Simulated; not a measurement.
# Charge state −1 of Mg_i (4-fold void) in MgH2 (P4_2/mnm)

How does the lattice of MgH2 (P4_2/mnm) respond to Mg_i (4-fold void) at charge −1, and which states lie at the filling edge? The model is a cell of 72 host atoms with 1 Mg put in.

Program: an electronic-structure code. Level of theory: plane-wave PAW DFT, PBEsol and r2SCAN; relaxation and single points of a defect supercell at fixed charge in a uniform background. Results are calculated unless marked as measured.

**1. Starting point**

The cell holds 73 atoms: 25 Mg and 48 H. Its edges and angles: a = 8.954 Å, b = 8.954 Å, c = 9.023 Å, α = 90.0°, β = 90.0°, γ = 90.0°. It derives from MgH2 (space group P4_2/mnm). Nearest the centre at fractional (0.250, 0.000, 0.750): Mg73 at 0.00 Å, H33 at 1.79 Å, H36 at 1.79 Å, H16 at 1.79 Å, H17 at 1.79 Å, Mg14 at 2.36 Å, Mg31 at 2.36 Å, Mg50 at 2.36 Å. The cell carries charge −1.

Screening for the image-charge correction: ε∞ = (4.16, 4.16, 4.21), ε0 = (11.89, 11.89, 8.50), from a response run on this crystal (DFPT, PBEsol) at that run's own cell.

The cell's shortest repeat is 9.0 Å.

Spin is on, and the cell's moment is fixed at 1 μB.

**2. Relaxation, PBEsol**

Each atom starts 0.05 Å or so off its site in a random direction: a symmetric start keeps its symmetry, and would miss off-centre moves and Jahn–Teller distortions. Forces are taken at one point at (¼, ¼, ¼). The cell holds 1 electron more than the neutral one, with a uniform background that keeps it neutral on the whole. The electron count is odd, so at least one spin is unpaired; this run locks the moment at 1 μB.

qm1_M1.relax/input.yaml reads:

```yaml
crystal:
  lattice:
    - [8.95437031, 0.0, 0.0]
    - [0.0, 8.95437031, 0.0]
    - [0.0, 0.0, 9.0232221]
  atoms:
    - { symbol: Mg, position: [0.25, 0.25, 0.16666667] }
    - { symbol: Mg, position: [0.0, 0.0, 0.0] }
    - { symbol: H, position: [0.34777188, 0.34777188, 0.0] }
    - { symbol: H, position: [0.40222812, 0.09777188, 0.16666667] }
    - { symbol: H, position: [0.15222812, 0.15222812, 0.0] }
    - { symbol: H, position: [0.09777188, 0.40222812, 0.16666667] }
    - { symbol: Mg, position: [0.25, 0.25, 0.5] }
    - { symbol: Mg, position: [0.0, 0.0, 0.33333333] }
    - { symbol: H, position: [0.34777188, 0.34777188, 0.33333333] }
    - { symbol: H, position: [0.40222812, 0.09777188, 0.5] }
    - { symbol: H, position: [0.15222812, 0.15222812, 0.33333333] }
    - { symbol: H, position: [0.09777188, 0.40222812, 0.5] }
    - { symbol: Mg, position: [0.25, 0.25, 0.83333333] }
    - { symbol: Mg, position: [0.0, 0.0, 0.66666667] }
    - { symbol: H, position: [0.34777188, 0.34777188, 0.66666667] }
    - { symbol: H, position: [0.40222812, 0.09777188, 0.83333333] }
    - { symbol: H, position: [0.15222812, 0.15222812, 0.66666667] }
    - { symbol: H, position: [0.09777188, 0.40222812, 0.83333333] }
    - { symbol: Mg, position: [0.25, 0.75, 0.16666667] }
    - { symbol: Mg, position: [0.0, 0.5, 0.0] }
    - { symbol: H, position: [0.34777188, 0.84777188, 0.0] }
    - { symbol: H, position: [0.40222812, 0.59777188, 0.16666667] }
    - { symbol: H, position: [0.15222812, 0.65222812, 0.0] }
    - { symbol: H, position: [0.09777188, 0.90222812, 0.16666667] }
    - { symbol: Mg, position: [0.25, 0.75, 0.5] }
    - { symbol: Mg, position: [0.0, 0.5, 0.33333333] }
    - { symbol: H, position: [0.34777188, 0.84777188, 0.33333333] }
    - { symbol: H, position: [0.40222812, 0.59777188, 0.5] }
    - { symbol: H, position: [0.15222812, 0.65222812, 0.33333333] }
    - { symbol: H, position: [0.09777188, 0.90222812, 0.5] }
    - { symbol: Mg, position: [0.25, 0.75, 0.83333333] }
    - { symbol: Mg, position: [0.0, 0.5, 0.66666667] }
    - { symbol: H, position: [0.34777188, 0.84777188, 0.66666667] }
    - { symbol: H, position: [0.40222812, 0.59777188, 0.83333333] }
    - { symbol: H, position: [0.15222812, 0.65222812, 0.66666667] }
    - { symbol: H, position: [0.09777188, 0.90222812, 0.83333333] }
    - { symbol: Mg, position: [0.75, 0.25, 0.16666667] }
    - { symbol: Mg, position: [0.5, 0.0, 0.0] }
    - { symbol: H, position: [0.84777188, 0.34777188, 0.0] }
    - { symbol: H, position: [0.90222812, 0.09777188, 0.16666667] }
    - { symbol: H, position: [0.65222812, 0.15222812, 0.0] }
    - { symbol: H, position: [0.59777188, 0.40222812, 0.16666667] }
    - { symbol: Mg, position: [0.75, 0.25, 0.5] }
    - { symbol: Mg, position: [0.5, 0.0, 0.33333333] }
    - { symbol: H, position: [0.84777188, 0.34777188, 0.33333333] }
    - { symbol: H, position: [0.90222812, 0.09777188, 0.5] }
    - { symbol: H, position: [0.65222812, 0.15222812, 0.33333333] }
    - { symbol: H, position: [0.59777188, 0.40222812, 0.5] }
    - { symbol: Mg, position: [0.75, 0.25, 0.83333333] }
    - { symbol: Mg, position: [0.5, 0.0, 0.66666667] }
    - { symbol: H, position: [0.84777188, 0.34777188, 0.66666667] }
    - { symbol: H, position: [0.90222812, 0.09777188, 0.83333333] }
    - { symbol: H, position: [0.65222812, 0.15222812, 0.66666667] }
    - { symbol: H, position: [0.59777188, 0.40222812, 0.83333333] }
    - { symbol: Mg, position: [0.75, 0.75, 0.16666667] }
    - { symbol: Mg, position: [0.5, 0.5, 0.0] }
    - { symbol: H, position: [0.84777188, 0.84777188, 0.0] }
    - { symbol: H, position: [0.90222812, 0.59777188, 0.16666667] }
    - { symbol: H, position: [0.65222812, 0.65222812, 0.0] }
    - { symbol: H, position: [0.59777188, 0.90222812, 0.16666667] }
    - { symbol: Mg, position: [0.75, 0.75, 0.5] }
    - { symbol: Mg, position: [0.5, 0.5, 0.33333333] }
    - { symbol: H, position: [0.84777188, 0.84777188, 0.33333333] }
    - { symbol: H, position: [0.90222812, 0.59777188, 0.5] }
    - { symbol: H, position: [0.65222812, 0.65222812, 0.33333333] }
    - { symbol: H, position: [0.59777188, 0.90222812, 0.5] }
    - { symbol: Mg, position: [0.75, 0.75, 0.83333333] }
    - { symbol: Mg, position: [0.5, 0.5, 0.66666667] }
    - { symbol: H, position: [0.84777188, 0.84777188, 0.66666667] }
    - { symbol: H, position: [0.90222812, 0.59777188, 0.83333333] }
    - { symbol: H, position: [0.65222812, 0.65222812, 0.66666667] }
    - { symbol: H, position: [0.59777188, 0.90222812, 0.83333333] }
    - { symbol: Mg, position: [0.25, 0.0, 0.75] }
  host:
    repeats: [2, 2, 3]
    atoms:
      - { symbol: Mg, position: [0.5, 0.5, 0.5] }
      - { symbol: Mg, position: [0.0, 0.0, 0.0] }
      - { symbol: H, position: [0.69554375, 0.69554375, 0.0] }
      - { symbol: H, position: [0.80445625, 0.19554375, 0.5] }
      - { symbol: H, position: [0.30445625, 0.30445625, 0.0] }
      - { symbol: H, position: [0.19554375, 0.80445625, 0.5] }
total_charge: -1
basis:
  ecutwfc: 420
  xc_grid: 2
hamiltonian:
  xc: pbesol
kpoints:
  mp_grid: { grid: [1, 1, 1], shift: [0.25, 0.25, 0.25] }
magnetization:
  spin_polarized: true
  initial_magnetization: 1
  spin_locking: { lock_magnetization: hard }
scf:
  occupations: { method: fixed }
  max_iter: 60
output:
  forces: true
  charged_corrections:
    epsilon: [4.16, 4.16, 4.21]
    static_epsilon: [11.89, 11.89, 8.5]
    defect_position: [0.25, 0.0, 0.75]
relax:
  f_tol: 0.02
  max_steps: 80
  random_displacement: { amplitude: 0.05, seed: 7795 }
checkpoint:
  write: "../qm1_M1.relax.run"
  compress: false
  write_wavefunctions: true
  write_every: 100000
```

Run with:

```sh
$ dft run input.yaml --threads 4 --pin off --max-ram 7536MiB --backend cpu --events-out ev --progress --plain --runs-dir out
```

Numbers of over 12 decimals in the logs are rounded to 6 here.

The program printed:

```text
[... repeated set-up lines and file paths are left out, and long positions are rounded to six places ...]
Engine: dft, x86_64-unknown-linux-gnu
Pseudopotentials: kind: paw
Pseudopotential: Mg, paw, valence charge 10, recommended cutoff 420 eV (normal), Mg.paw
Pseudopotential: H, paw, valence charge 1, recommended cutoff 420 eV (normal), H.paw
Functional definition: PBEsol
  exchange = pbesol_x
  correlation = pbesol_c
Crystal: 73 atoms, lattice volume = 723.489 Å³
Basis set: ecut = 420 eV, 14111 PW (Γ), exchange–correlation on 120×120×128 points (8 copies of the dense FFT grid, shifted against one another)
Bands: 223, of which v1, the nominal top of the filled ones, is band 150 counted from 1 (149 counted from 0)
Symmetry: 1 space group operations
k-points: 1
Non-local potential: Mg, projectors of the file, l = 0: 3, l = 1: 2, l = 2: 1
Non-local potential: H, projectors of the file, l = 0: 2, l = 1: 1
PAW form: soft (Blöchl's): semilocal exchange-correlation on the pseudo side does not see the compensation charge
PAW frozen core: Mg, regenerated for the run's functional, and the local potential with it (the file was generated under x = pbe(κ = 0.804, μ = 0.219515), c = pbe(β = 0.066725))
PAW one-centre angular grid: Mg, 110 points (default); XC on 64 Gauss nodes
PAW one-centre angular grid: H, 110 points (default); XC on 64 Gauss nodes
Initial density: superposition of atomic densities (chi_scale 0.1, normalization cell, long waves kept (reshape's long-wave potential 0.02 eV rms))
Starting moments: Σ|m| = 1 μB on 73 of 73 sites
Initial wavefunctions: pseudopotential atomic-orbital guess
Functional: x = pbesol(κ = 0.804, μ = 0.123457), c = pbesol(β = 0.046)
SCF iter   1: F=—  HF=-48570.112718 eV  |F-HF|=—  |Δ(HF+E_count)|=         —  Δρ=4.08e-2 (↑4.08e-2 ↓4.08e-2)  dr2=4.28e1  dr2_m=2.14e-2  M=1.000 μB ∫|m|=1.009 μB  β_m=0.30  ethr=3.10e-3  ⟨swp⟩=6.0  Hψ=1262  notcnv=0  defer=136
preconditioner: auto → Resta (q_TF=auto, 2.355 Å⁻¹)  ε∞=2.5  [insulator: Δε(μ)=0.052 eV  Ē_g=11.189 eV  n_scr=170 (ndim 8)  ℏωp=13.7 eV  f_vac=0.000  ε∞_Penn≈2.5]
spin=Collinear: Resta preconditioning applied to the charge; magnetization (m = ρ↑ − ρ↓) channel mixes plain (no charge-response kernel on spin).
SCF iter   2: F=—  HF=-48560.970869 eV  |F-HF|=—  |Δ(HF+E_count)|=    9.14e0  Δρ=2.72e-2 (↑2.71e-2 ↓2.72e-2)  dr2=2.01e1  dr2_m=1.47e-2  M=1.000 μB ∫|m|=1.012 μB  β_m=0.62  ethr=3.10e-3  ⟨swp⟩=3.0  Hψ=574  notcnv=0  defer=134
SCF iter   3: F=—  HF=-48553.103801 eV  |F-HF|=—  |Δ(HF+E_count)|=    7.87e0  Δρ=4.19e-3 (↑4.19e-3 ↓2.57e-3)  dr2=6.11e-1  dr2_m=1.67e-2  M=1.000 μB ∫|m|=1.067 μB  β_m=0.61  ethr=3.10e-3  ⟨swp⟩=3.0  Hψ=432  notcnv=0  defer=141
SCF iter   4: F=—  HF=-48553.092063 eV  |F-HF|=—  |Δ(HF+E_count)|=   1.17e-2  Δρ=2.22e-3 (↑2.22e-3 ↓1.54e-3)  dr2=1.51e-1  dr2_m=3.68e-3  M=1.000 μB ∫|m|=1.080 μB  β_m=0.60  ethr=2.04e-4  ⟨swp⟩=3.0  Hψ=473  notcnv=0  defer=143
SCF iter   5: F=—  HF=-48553.093746 eV  |F-HF|=—  |Δ(HF+E_count)|=   1.68e-3  Δρ=9.45e-4 (↑9.45e-4 ↓7.32e-4)  dr2=2.13e-2  dr2_m=5.34e-4  M=1.000 μB ∫|m|=1.093 μB  β_m=0.70  ethr=5.04e-5  ⟨swp⟩=3.0  Hψ=325  notcnv=0  defer=143
SCF iter   6: F=—  HF=-48553.096585 eV  |F-HF|=—  |Δ(HF+E_count)|=   2.84e-3  Δρ=2.53e-4 (↑2.53e-4 ↓2.03e-4)  dr2=1.21e-3  dr2_m=4.53e-5  M=1.000 μB ∫|m|=1.107 μB  β_m=0.69  ethr=7.14e-6  ⟨swp⟩=3.5  Hψ=409  notcnv=0  defer=143
SCF iter   7: F=—  HF=-48553.096968 eV  |F-HF|=—  |Δ(HF+E_count)|=   3.84e-4  Δρ=9.72e-5 (↑9.72e-5 ↓4.87e-5)  dr2=2.12e-4  dr2_m=1.59e-5  M=1.000 μB ∫|m|=1.114 μB  β_m=0.79  ethr=4.05e-7  ⟨swp⟩=2.0  Hψ=549  notcnv=0  defer=143
SCF iter   8: F=—  HF=-48553.097023 eV  |F-HF|=—  |Δ(HF+E_count)|=   5.48e-5  Δρ=4.44e-5 (↑4.44e-5 ↓1.83e-5)  dr2=6.53e-5  dr2_m=3.71e-6  M=1.000 μB ∫|m|=1.117 μB  β_m=0.78  ethr=7.08e-8  ⟨swp⟩=2.0  Hψ=413  notcnv=0  defer=143
SCF iter   9: F=—  HF=-48553.097027 eV  |F-HF|=—  |Δ(HF+E_count)|=   3.75e-6  Δρ=1.79e-5 (↑1.79e-5 ↓7.03e-6)  dr2=6.90e-6  dr2_m=7.01e-7  M=1.000 μB ∫|m|=1.119 μB  β_m=0.83  ethr=3.34e-9  ⟨swp⟩=3.5  Hψ=1468  notcnv=0
SCF iter  10: F=—  HF=-48553.097029 eV  |F-HF|=—  |Δ(HF+E_count)|=   2.13e-6  Δρ=1.14e-5 (↑1.14e-5 ↓2.56e-6)  dr2=3.30e-6  dr2_m=2.59e-7  M=1.000 μB ∫|m|=1.119 μB  β_m=0.91  ethr=2.31e-9  ⟨swp⟩=4.5  Hψ=1056  notcnv=0
SCF iter  11: F=—  HF=-48553.097029 eV  |F-HF|=—  |Δ(HF+E_count)|=   3.16e-7  Δρ=5.37e-6 (↑5.37e-6 ↓1.30e-6)  dr2=7.30e-7  dr2_m=5.81e-8  M=1.000 μB ∫|m|=1.120 μB  β_m=0.96  ethr=1.10e-9  ⟨swp⟩=4.0  Hψ=854  notcnv=0
SCF iter  12: F=-48553.097029 eV  HF=-48553.097030 eV  |F-HF|=9.01e-8  |Δ(HF+E_count)|=   1.71e-7  Δρ=2.13e-6 (↑2.13e-6 ↓9.70e-7)  dr2=1.52e-7  dr2_m=9.76e-9  M=1.000 μB ∫|m|=1.120 μB  ethr=2.44e-10  ⟨swp⟩=4.0  Hψ=854  notcnv=0
SCF 1 converged in 12 iterations: F = -48553.097029 eV  dr2 = 1.52e-7
  greatest PAW one-centre occupation: 1.000 electrons in one spin orbital (limit 2), on the Mg atom at site 72 (counted from 0), in its partial waves of l = 1
relax step   1: F+E_penalty+E_count = -48553.09702942 eV  Δ(F+E_penalty+E_count) = +0.000e0 eV  max|allowed force component| = 3.066e0 eV/Å  Δτ_max = 0.0000 Å  (12 SCF iters, dr2 threshold 1.00e-5 eV, accepted)
[... the SCF cycles and remarks between the steps are left out from here to the last step ...]
relax step   2: F+E_penalty+E_count = -48555.09137028 eV  Δ(F+E_penalty+E_count) = -1.994e0 eV  max|allowed force component| = 1.293e0 eV/Å  Δτ_max = 0.1998 Å  (7 SCF iters, dr2 threshold 1.00e-4 eV, accepted)
relax step   3: F+E_penalty+E_count = -48555.71638710 eV  Δ(F+E_penalty+E_count) = -6.250e-1 eV  max|allowed force component| = 1.855e-1 eV/Å  Δτ_max = 0.1958 Å  (5 SCF iters, dr2 threshold 1.00e-4 eV, accepted)
relax step   4: F+E_penalty+E_count = -48555.85887630 eV  Δ(F+E_penalty+E_count) = -1.425e-1 eV  max|allowed force component| = 9.859e-2 eV/Å  Δτ_max = 0.2000 Å  (7 SCF iters, dr2 threshold 2.15e-6 eV, accepted)
relax step   5: F+E_penalty+E_count = -48555.89434120 eV  Δ(F+E_penalty+E_count) = -3.546e-2 eV  max|allowed force component| = 9.198e-2 eV/Å  Δτ_max = 0.0803 Å  (7 SCF iters, dr2 threshold 6.07e-7 eV, accepted)
relax step   6: F+E_penalty+E_count = -48555.91414619 eV  Δ(F+E_penalty+E_count) = -1.980e-2 eV  max|allowed force component| = 1.132e-1 eV/Å  Δτ_max = 0.2000 Å  (6 SCF iters, dr2 threshold 2.39e-6 eV, accepted)
relax step   7: F+E_penalty+E_count = -48555.95258761 eV  Δ(F+E_penalty+E_count) = -3.844e-2 eV  max|allowed force component| = 5.459e-2 eV/Å  Δτ_max = 0.0972 Å  (5 SCF iters, dr2 threshold 1.12e-5 eV, accepted)
relax step   8: F+E_penalty+E_count = -48555.99047656 eV  Δ(F+E_penalty+E_count) = -3.789e-2 eV  max|allowed force component| = 1.275e-1 eV/Å  Δτ_max = 0.2000 Å  (7 SCF iters, dr2 threshold 6.93e-7 eV, accepted)
relax step   9: F+E_penalty+E_count = -48556.00907532 eV  Δ(F+E_penalty+E_count) = -1.860e-2 eV  max|allowed force component| = 1.765e-1 eV/Å  Δτ_max = 0.1619 Å  (7 SCF iters, dr2 threshold 3.78e-6 eV, accepted)
relax step  10: F+E_penalty+E_count = -48556.07460419 eV  Δ(F+E_penalty+E_count) = -6.553e-2 eV  max|allowed force component| = 8.089e-2 eV/Å  Δτ_max = 0.2000 Å  (6 SCF iters, dr2 threshold 3.12e-5 eV, accepted)
relax step  11: F+E_penalty+E_count = -48556.06755707 eV  Δ(F+E_penalty+E_count) = +7.047e-3 eV  max|allowed force component| = 2.038e-1 eV/Å  Δτ_max = 0.1953 Å  (7 SCF iters, dr2 threshold 1.37e-6 eV, rejected (line search))
relax step  12: F+E_penalty+E_count = -48556.09122408 eV  Δ(F+E_penalty+E_count) = -1.662e-2 eV  max|allowed force component| = 6.379e-2 eV/Å  Δτ_max = 0.0976 Å  (8 SCF iters, accepted)
relax step  13: F+E_penalty+E_count = -48556.09197997 eV  Δ(F+E_penalty+E_count) = -7.559e-4 eV  max|allowed force component| = 3.299e-2 eV/Å  Δτ_max = 0.0570 Å  (6 SCF iters, dr2 threshold 8.54e-7 eV, accepted)
SCF iter   1: F=—  HF=-48556.098935 eV  |F-HF|=—  |Δ(HF+E_count)|=         —  Δρ=7.00e-4 (↑6.99e-4 ↓7.00e-4)  dr2=1.17e-2  dr2_m=1.17e-5  M=1.000 μB ∫|m|=1.081 μB  β_m=0.30  ethr=3.63e-5  ⟨swp⟩=5.0  Hψ=679  notcnv=0  defer=143
SCF iter   2: F=—  HF=-48556.097245 eV  |F-HF|=—  |Δ(HF+E_count)|=   1.69e-3  Δρ=4.97e-4 (↑4.95e-4 ↓4.97e-4)  dr2=5.86e-3  dr2_m=6.02e-6  M=1.000 μB ∫|m|=1.081 μB  β_m=0.65  ethr=3.90e-6  ⟨swp⟩=1.0  Hψ=462  notcnv=0  defer=143
SCF iter   3: F=—  HF=-48556.095559 eV  |F-HF|=—  |Δ(HF+E_count)|=   1.69e-3  Δρ=2.69e-5 (↑2.69e-5 ↓2.68e-5)  dr2=2.44e-5  dr2_m=1.43e-7  M=1.000 μB ∫|m|=1.081 μB  β_m=0.73  ethr=1.96e-6  ⟨swp⟩=2.5  Hψ=537  notcnv=0  defer=143
SCF iter   4: F=—  HF=-48556.095586 eV  |F-HF|=—  |Δ(HF+E_count)|=   2.72e-5  Δρ=9.28e-6 (↑9.28e-6 ↓9.25e-6)  dr2=2.75e-6  dr2_m=2.06e-8  M=1.000 μB ∫|m|=1.081 μB  β_m=0.82  ethr=8.15e-9  ⟨swp⟩=2.0  Hψ=547  notcnv=0  defer=136
SCF iter   5: F=—  HF=-48556.095586 eV  |F-HF|=—  |Δ(HF+E_count)|=   4.35e-7  Δρ=1.91e-6 (↑1.91e-6 ↓1.86e-6)  dr2=1.88e-7  dr2_m=1.69e-9  M=1.000 μB ∫|m|=1.081 μB  β_m=0.85  ethr=9.19e-10  ⟨swp⟩=2.0  Hψ=409  notcnv=0  defer=136
SCF iter   6: F=-48556.095586 eV  HF=-48556.095586 eV  |F-HF|=6.18e-10  |Δ(HF+E_count)|=   1.89e-8  Δρ=5.39e-7 (↑5.39e-7 ↓5.18e-7)  dr2=1.08e-8  dr2_m=1.25e-10  M=1.000 μB ∫|m|=1.081 μB  ethr=3.34e-11  ⟨swp⟩=3.0  Hψ=1052  notcnv=0
SCF 14 converged in 6 iterations: F = -48556.095586 eV  dr2 = 1.08e-8
relax step  14: F+E_penalty+E_count = -48556.09558650 eV  Δ(F+E_penalty+E_count) = -3.607e-3 eV  max|allowed force component| = 1.282e-2 eV/Å  Δτ_max = 0.0259 Å  (6 SCF iters, accepted)
NSCF: frozen V_eff on 1 k-points
the band table was solved once a step of the walk had ended and its energy, with any forces and stress, was formed, with the checks that follow a solve (2142 applications of the Hamiltonian). They found nothing against the state; [...]
SCF converged after 6 iterations
Stability checked in part: among states of this total moment the steps that led to this state did not find it unstable. No probe was made; neither looks for a lower state of another moment (fixed_total_moment; see scf.lower_state_search)
Magnetization: 1.0000 μB (150.0000 up, 149.0000 down)
Absolute magnetization: 1.0813 μB (∫|ρ↑−ρ↓|, with the PAW one-centre terms)
Spin contamination: 0.0019 ħ² per cell (⟨S²⟩ above its minimum at these occupations)
Per-site moments (μB) at R_I (Å): [(0.00272542, 0.792740), (0.00844439, 0.780742), (0.00469392, 0.760172), [... 70 left out ...]
Free energy (F): -48556.095586 eV
Harris-Foulkes:  -48556.095586 eV  (|F-HF|=6.18e-10)
Internal energy: -48556.095586 eV  (E = F + TS)
E sigma→0 (E₀):  -48556.095586 eV
Fermi energy:    6.106348 (↑ 6.106348, ↓ 5.685520) eV
--- Per-component energies (eV) ---
  E_band       = -9230.312625
  E_kinetic    = 2572.385250
  E_local      = -42650.418865  (includes V_loc(G=0)·N_el)
  E_nonlocal   = 2465.850904
  E_hartree    = 15287.009163
  E_xc         = -1160.699224
  E_vxc        = -1508.865720  (∫ρ·V_xc dr)
  E_paw        = -7045.934450  (= ΣΔE_a)
  E_vpaw       = -683.223671  (= ΣTr[D̂ρ^β])
  E_aug_tail   = -0.059001  (compensation charges beyond the density's cutoff)
  E_ewald      = -18025.700919
  E_core_change = 1.471557  (= ΣΔE_core)
  E_smearing   = -0.000000  (= −TS)
  E_closure    = -0.000000  (closes the sum)
  E_deformation_potential = -10.477899  (in the stress; not in F)
  Σ components = -48556.095586   (vs F -48556.095586, Δ=0.00e0)
--- Forces (eV/Å), atoms counted from 1 ---
  atom   1  Mg    -0.00139823     0.00374481     0.00529894
  atom   2  Mg    -0.00108447    -0.00112289    -0.00996007
  [... 10 atoms left out ...]
  atom  13  Mg    -0.01233586    -0.00310595     0.00671022
  atom  14  Mg     0.00833875     0.00435677     0.00279096
  [... 1 atom left out ...]
  atom  16  H      0.00623813     0.00646854     0.00021232
  atom  17  H      0.00721867     0.01021267    -0.00507242
  [... 3 atoms left out ...]
  atom  21  H     -0.01281917     0.01113169    -0.00017696
  [... 9 atoms left out ...]
  atom  31  Mg    -0.00174337    -0.00562056     0.00501847
  [... 1 atom left out ...]
  atom  33  H      0.00159919    -0.00527160    -0.00354772
  [... 2 atoms left out ...]
  atom  36  H     -0.01115149     0.00180695    -0.00715371
  [... 13 atoms left out ...]
  atom  50  Mg    -0.00253178     0.00198388    -0.00844487
  [... 22 atoms left out ...]
  atom  73  Mg     0.00278029    -0.01044689     0.00141425
  max |Σ_I F_I| component: 6.18e-6 eV/Å
--- Charged-cell corrections in eV (Makov–Payne, q = -1.000 e, ε = [11.890, 11.890, 8.500]) ---
  F (periodic)     = -48556.095586  (uncorrected; the corrections below are reported, never added to it)
  E_corr1          = +0.211756  (monopole, q²α_M/2ε̄L, of the cell on which ε is isotropic)
  F Makov-Payne    = -48555.883831  (F + E_corr1; no measured alignment; for a localised charge, not one spread in a band: unchecked)
  no potential alignment in this run, which stands beside a crystal: run the host's input off dft write-host-input, and read the two finished runs by dft place-levels (neither reads a slab, a wire or a sheet, whose cell leaves a vacuum)
--- Band table (eV) ---
  k-point 0 ↑: bands = ["-71.1911", "-71.1593", "-71.0517", "-71.0302", [... 215 left out ...] "13.1557", "13.2498", "13.4007", "13.4536"]
  k-point 0 ↓: bands = ["-71.1887", "-71.1517", "-71.0501", "-71.0284", [... 215 left out ...] "13.2133", "13.2920", "13.4444", "13.5078"]
--- Relaxed structure (14 steps of the walk, 13 accepted, 0 SCFs on fresh bases) ---
  F+E_penalty+E_count = -48556.09558650 eV   max|allowed force component| = 1.282e-2 eV/Å
  atoms:
    - { symbol: Mg, position: [0.254201, 0.240607, 0.171744] }
    - { symbol: Mg, position: [-0.023103, 0.007210, 0.006537] }
    [... 10 atoms left out ...]
    - { symbol: Mg, position: [0.267994, 0.297792, 0.839471] }
    - { symbol: Mg, position: [-0.025056, 0.002392, 0.660419] }
    [... 1 atom left out ...]
    - { symbol: H, position: [0.422771, 0.119783, 0.845272] }
    - { symbol: H, position: [0.168358, 0.141390, 0.693607] }
    [... 3 atoms left out ...]
    - { symbol: H, position: [0.334526, 0.854050, -0.030394] }
    [... 9 atoms left out ...]
    - { symbol: Mg, position: [0.226177, 0.691412, 0.827691] }
    [... 1 atom left out ...]
    - { symbol: H, position: [0.332154, 0.863225, 0.673451] }
    [... 2 atoms left out ...]
    - { symbol: H, position: [0.079587, 0.879639, 0.822806] }
    [... 13 atoms left out ...]
    - { symbol: Mg, position: [0.527084, -0.002541, 0.657026] }
    [... 22 atoms left out ...]
    - { symbol: Mg, position: [0.253822, -0.004803, 0.828742] }
```

Run time: 68 s. Hardware: 4 threads of Intel Xeon 6975P-C (Granite Rapids), shared host; peak memory 1.9 GiB.

(Continued in part 2 of 2.)

[Logs are printed without paths, hosts, clocks, repeated set-up lines and the standing remarks that a program may print on its own settings, such as how far it seeks lower states.]

[Hosts, paths, dates, database ids (printed as entryN), source tags and the programs' standing remarks are cut or masked in the printed files.]

[A defect's name tells the site on which it was built; relaxed atoms can leave that site.]

[For some hosts the program warned that the k-mesh of the response run may be too coarse for force constants and the static dielectric constant; such warnings are not shown here.]
